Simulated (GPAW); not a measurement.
Two runs on CdS (Hawleyite).

```cif
data_structure
_symmetry_space_group_name_H-M 'P 1'
_symmetry_Int_Tables_number 1
_cell_length_a 4.1246
_cell_length_b 4.1246
_cell_length_c 4.1246
_cell_angle_alpha 60.000
_cell_angle_beta 60.000
_cell_angle_gamma 60.000
_cell_volume 49.62
loop_
_atom_site_label
_atom_site_type_symbol
_atom_site_fract_x
_atom_site_fract_y
_atom_site_fract_z
_atom_site_occupancy
Cd1 Cd 0.00000 0.00000 0.00000 1
S2 S 0.25000 0.25000 0.25000 1
```

The cell and positions come from the Crystallography Open Database and are kept as given unless a step says otherwise.

The first (GPAW, G0W0 on LDA, PAW, 6×6×6 mesh, 206 bands, screening to 150 eV, Godby-Needs plasmon pole) moved the gap on the mesh from 0.85 eV to 1.90 eV.

Question: What gap does the second give (GPAW, G0W0 with rALDA vertex on LDA, PAW, 6×6×6 mesh, 96 bands, screening to 90 eV, Godby-Needs plasmon pole)?

1.97 eV, that is +0.07 eV from the first. 

These stock PAW sets were not made for GW.

In the G0W0 with rALDA vertex run levels were corrected at 1 k point alone, so a gap called «on the mesh» is the least over those, and an edge elsewhere would be missed.

Measured cost of this study's runs, whether or not they are used above (GPAW, LDA, CdS, 2 atoms, k-mesh 6×6×6, cutoff 450 eV), all on 4 MPI ranks of Arm Neoverse V1, shared host:

| run | bands | screening cutoff | frequencies | wall time |
| --- | --- | --- | --- | --- |
| states at fixed density | 216 | – | – | 10 s |
| GW | 206 | 150 eV | plasmon pole | 9.1 min |
| GW | 96 | 90 eV | plasmon pole | 2.2 min |

Each time is that of one step. Some steps read the files of earlier runs, which need not all be listed here.

[Paths, hosts, dates, memory and timing lines, banners, echoed tables and standing remarks are left out of the program output.]

[Logs are printed without paths, hosts, clocks, repeated set-up lines and the standing remarks that a program may print on its own settings, such as how far it seeks lower states.]

[Runs of the session that timed out or met a known fault of the program may be left out.]

[Hosts, paths, dates, database ids (printed as entryN), source tags and the programs' standing remarks are cut or masked in the printed files.]
